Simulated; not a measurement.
# MgB2C2 (Pnnm):B_i (4-fold void), thermodynamic levels from a 80-atom cell, part 2 of 2

Wanted: the transition levels of a self-interstitial in MgB2C2 (Pnnm), from a cell of 80 host atoms with 1 B put in.

Place-levels on LDA runs: charge-transition levels and formation energies with image-charge correction and potential alignment at the atomic sites.

So far. Step 3 (Levels against the band edges, LDA): Under LDA the gap is 1.18 eV, (+3/+2) -0.03 (outside the gap) (with band filling), (+2/+1) -0.37 (outside the gap) (with band filling), (+1/0) 0.65 eV.

## Step 4: place-levels, PBEsol

Level of this step: place-levels on PBEsol runs: charge-transition levels and formation energies with image-charge correction and potential alignment at the atomic sites.

PBEsol on the same structure is run to see how far the result rests on the functional, though not on the errors that semilocal functionals share.

Contents of qp1.pbesol/input.yaml:

```yaml
crystal:
  checkpoint: "../qp1.relax.run"
  host: checkpoint
total_charge: 1
basis:
  ecutwfc: 420
  xc_grid: 2
hamiltonian:
  xc: pbesol
kpoints:
  mp_grid: { grid: [1, 1, 1], shift: [0.25, 0.25, 0.25] }
scf:
  occupations: { method: fermi_dirac, width: 0.01 }
  max_iter: 80
output:
  forces: true
  eigenvalues: true
  charged_corrections:
    epsilon: [10.44, 6.47, 9.4]
    static_epsilon: [15.65, 10.18, 13.2]
    defect_position: [0.25, 0.75, 0.647256]
  eigenstates: { localisation: true }
  populations: true
  band_densities: [{ bands: [v1, v1] }, { bands: [c1, c1] }]
  write_density: true
  write_potential: true
  volumetric_format: npy
checkpoint:
  read: "../qp1.relax.run"
  write: "../qp1.pbesol.run"
  compress: false
  write_wavefunctions: false
  write_every: 100000
```

Run time: 17 s. Hardware: 4 threads of Arm Neoverse V1, shared host; peak memory 1.3 GiB; 63 s of CPU time.

Contents of levels.pbesol.yaml:

```yaml
host:
  run: host.pbesol.run
states: [q0_M1.pbesol.run, qp1.pbesol.run, qp2_M1.pbesol.run, qp3.pbesol.run]
geometry_from:
  q0_M1.pbesol.run: q0_M1.relax.run
  qp1.pbesol.run: qp1.relax.run
  qp2_M1.pbesol.run: qp2_M1.relax.run
  qp3.pbesol.run: qp3.relax.run
  host.pbesol.run: host.relax.run
chemical_potentials:
  B:
    energy: -152.668189
    dataset: "<sha256 of the dataset>"
```

On the command line:

```console
$ dft place-levels levels.pbesol.yaml -- --threads 4 --pin off --max-ram 6594MiB
```

Numbers of over 12 decimals in the logs are rounded to 6 here.

Output:

```text
[...]
(+1/0) 0.670 eV above the valence edge, 0.507 eV under the conduction edge
[...]
formation energy of charge +3: +3.228 eV with the Fermi level at the valence edge
formation energy of charge +2: +3.110 eV with the Fermi level at the valence edge
formation energy of charge +1: +2.842 eV with the Fermi level at the valence edge
formation energy of charge 0: +3.512 eV with the Fermi level at the valence edge
  edges by pbesol of host.levels_from (<dir>), its mesh sampled to repeats of 9.17 Å (the valence edge +0.217 eV and the conduction edge -0.075 eV from those of the host's own run), gap 1.177 eV; the host is sampled to repeats of 9.17 Å
[... the lines on each state left out ...]
```

Elapsed: 61 s, on 4 threads.

Under PBEsol the gap is 1.18 eV, (+3/+2) -0.12 (outside the gap) (with band filling), (+2/+1) -0.27 (outside the gap) (with band filling), (+1/0) 0.67 eV; the stage before (LDA) gave a gap of 1.18 eV and levels within 0.10 eV of these.

## Step 5: Placing the levels, r2SCAN

r2SCAN on the same structure is run to see how far the result rests on the functional, though not on the errors that semilocal functionals share.

qp1.r2scan/input.yaml, as its differences from qp1.pbesol/input.yaml of step 4:

```diff
@@ -5,6 +5,6 @@
 basis:
-  ecutwfc: 420
+  ecutwfc: 500
   xc_grid: 2
 hamiltonian:
-  xc: pbesol
+  xc: r2scan
 kpoints:
@@ -28,4 +28,3 @@
 checkpoint:
-  read: "../qp1.relax.run"
-  write: "../qp1.pbesol.run"
+  write: "../qp1.r2scan.run"
   compress: false
```

Wall time 31 s (4 threads); peak memory 1.7 GiB.

Contents of levels.r2scan.yaml:

```yaml
host:
  run: host.r2scan.run
states: [q0_M1.r2scan.run, qp1.r2scan.run, qp2_M1.r2scan.run, qp3.r2scan.run]
geometry_from:
  q0_M1.r2scan.run: q0_M1.relax.run
  qp1.r2scan.run: qp1.relax.run
  qp2_M1.r2scan.run: qp2_M1.relax.run
  qp3.r2scan.run: qp3.relax.run
  host.r2scan.run: host.relax.run
chemical_potentials:
  B:
    energy: -156.553983
    dataset: "<sha256 of the dataset>"
```

On the command line:

```console
$ dft place-levels levels.r2scan.yaml -- --threads 4 --pin off --max-ram 6594MiB
```

Output:

```text
(+3/+2) 0.059 eV above the valence edge, 1.446 eV under the conduction edge; not on the lower envelope
(+2/+1) 0.301 eV beneath the valence edge, in the valence band; not on the lower envelope
(+1/0) 0.820 eV above the valence edge, 0.685 eV under the conduction edge
[...]
formation energy of charge +3: +3.543 eV with the Fermi level at the valence edge
formation energy of charge +2: +3.601 eV with the Fermi level at the valence edge
formation energy of charge +1: +3.300 eV with the Fermi level at the valence edge
formation energy of charge 0: +4.120 eV with the Fermi level at the valence edge
  edges by r2scan of host.levels_from (<dir>), its mesh sampled to repeats of 9.17 Å (the valence edge +0.223 eV and the conduction edge -0.067 eV from those of the host's own run), gap 1.505 eV; the host is sampled to repeats of 9.17 Å
[... the lines on each state left out ...]
```

It took 2.3 min on 4 threads.

Under r2SCAN the gap is 1.50 eV, (+3/+2) 0.06, (+2/+1) -0.30 (outside the gap), (+1/0) 0.82 eV; the stage before (PBEsol) gave a gap of 1.18 eV and levels within 0.18 eV of these.

## Step 6: A changed set-up

The levels are placed again with one choice changed, to see how much they rest on it.

levels.try0.yaml is levels.point.yaml with these lines changed:

```diff
+epsilon: 500.0
+static_epsilon: 500.0
```

On the command line:

```console
$ dft place-levels levels.try0.yaml -- --threads 4 --pin off --max-ram 6594MiB
```

Output:

```text
[...]
(+2/+1) 0.145 eV beneath the valence edge, in the valence band; not on the lower envelope
(+1/0) 0.758 eV above the valence edge, 0.426 eV under the conduction edge
[...]
formation energy of charge +3: +2.234 eV with the Fermi level at the valence edge
formation energy of charge +2: +2.864 eV with the Fermi level at the valence edge
formation energy of charge +1: +2.719 eV with the Fermi level at the valence edge
formation energy of charge 0: +3.477 eV with the Fermi level at the valence edge
[...]
[... the lines on each state left out ...]
```

The job ended after 0.72 s (4 threads of Arm Neoverse V1, shared host).

The change: a very large dielectric constant, which removes the point-charge term and changes the alignment.

Levels in eV above the valence top; the changed ones are not the defect's:

```csv
,gap (eV),(+3/+2),(+2/+1),(+1/0)
changed,1.18,0.63,-0.14,0.76
as set up,1.18,-0.03,-0.37,0.65
```

The largest shift is 0.66 eV, band-filling terms included.

## Step 7: Cost and result

Levels between neighbouring charges, in eV above each run's own valence top:

```csv
,gap (eV),(+3/+2),(+2/+1),(+1/0),CPU time a state at this stage (restarts are quicker than cold starts)
"LDA, (¼, ¼, ¼)",1.18,-0.03,-0.37,0.65,2 min
"PBEsol on LDA structures, (¼, ¼, ¼)",1.18,-0.12,-0.27,0.67,1.9 min
"r2SCAN on LDA structures, (¼, ¼, ¼)",1.50,0.06,-0.30,0.82,4.1 min
```

## Step 8: Summary of results

```
gap of the host                                                             : 1.18 eV (LDA)
level (plus 3/plus 2)                                                       : 0.03 eV below the valence top, not a change between lowest states (0.08 eV above the valence top without the band-filling term)
level (plus 2/plus 1)                                                       : 0.37 eV below the valence top, not a change between lowest states (-0.48 eV above the valence top without the band-filling term)
level (plus 1/0)                                                            : 0.65 eV above the valence top
lowest of the charges placed, just above the valence top (0.02 eV)          : +1
lowest of the charges placed, just below the conduction bottom (0.02 eV)    : 0
lowest formation energy at mid-gap of the charges run, elemental references : 3.42 eV
```

In words: Of the charges placed (0, +1, +2 and +3), the lowest changes at 0.65 eV (+1/0) above the valence top, in a gap of 1.18 eV. Charges below 0 were not placed, so these runs say nothing of levels that involve them. States placed: +3 at 0 μB; +2 at 1 μB; +1 at 0 μB; 0 at 1 μB. Other spin states or structures, where not listed, weren't placed. The program finds carriers beyond a band edge of the host and adds a band-filling term at charge +2 (-0.11 eV); steps to such a charge show no bound level, and a defect level inside a band would be read the same way. Corrections reach 1.7 eV, so the cell is small for these charges and their levels are rough. At charge 0, +1 and +3 the atom put in ends up to 0.9 Å from its starting place, so the name tells the start alone and the levels can join different sites. Charge +1 ran without spin polarisation alone, with filled and empty levels under 1 eV apart; a triplet, if lower, would move its levels. The program doubts the alignment of potentials for at least one state, a sign that the cell is small. What this leaves open: one k-point off the zone centre stands for the whole zone; the images are only 8.4 Å apart; LDA makes the gap too small and tends to spread out bound carriers.

[Logs are printed without paths, hosts, clocks, repeated set-up lines and the standing remarks that a program may print on its own settings, such as how far it seeks lower states.]

[Hosts, paths, dates, database ids (printed as entryN), source tags and the programs' standing remarks are cut or masked in the printed files.]

[Where a table of states has a column of steps, it counts the stored structures, which are thinned; the runs took as many ionic steps or more.]

[A defect's name tells the site on which it was built; relaxed atoms can leave that site.]

[For some hosts the program warned that the k-mesh of the response run may be too coarse for force constants and the static dielectric constant; such warnings are not shown here.]
